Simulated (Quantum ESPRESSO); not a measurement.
Computed results, one entry a study.

```xyz
10
Lattice="3.080 -5.338 0.000 3.080 5.338 0.000 -2.048 0.000 6.623" Properties=species:S:1:pos:R:3 pbc="T T T" subject="NiPSe3: parallel and opposed starts" method="PBEsol; plane waves with GBRV 1.5 PBEsol potentials, no spin-orbit coupling, projections on orthogonalised atomic orbitals (and 2 further levels or steps)" program="Quantum ESPRESSO 7.5" settings_of_one_run="GBRV 1.5 PBEsol, cutoff 544.23 eV, 4×4×4 k-mesh, 59 bands, fermi-dirac occupations, smearing width 0.05 eV, collinear spin, SCF threshold 2.00e-8, starting moments 2 -2 0 0 0 0 0 0 0 0 μB" cost="4 runs, 13 min in all on 4 MPI ranks of Arm Neoverse V1, shared host (the runs of this entry)" notes="This is the lowest of 2 collinear or spinless starts, no proof of the ground state." lowest_state_found="antiferromagnetic (from antiferro +-)" largest_site_moment="0.831 μB" state_without_moments="36.7 meV a seeded atom higher"
Ni    3.080    1.779    0.000
Ni    3.080   -1.779    0.000
P     4.112    0.000    5.502
P     0.001    0.000    1.121
Se    0.160    0.000    5.092
Se    3.953    0.000    1.531
Se    3.006   -1.913    5.093
Se    3.006    1.913    5.093
Se    1.106    1.913    1.530
Se    1.106   -1.913    1.530
```

[Logs and program files are shortened in this print: banners, set-up blocks, solver, clock and traceback lines can be left out without a mark of their own.]

[Logs are printed without paths, hosts, clocks, repeated set-up lines and the standing remarks that a program may print on its own settings, such as how far it seeks lower states.]

[Hosts, paths, dates, database ids (printed as entryN), source tags and the programs' standing remarks are cut or masked in the printed files.]

[Where a cell is said to come from a database of computed structures, the database is the Materials Project.]
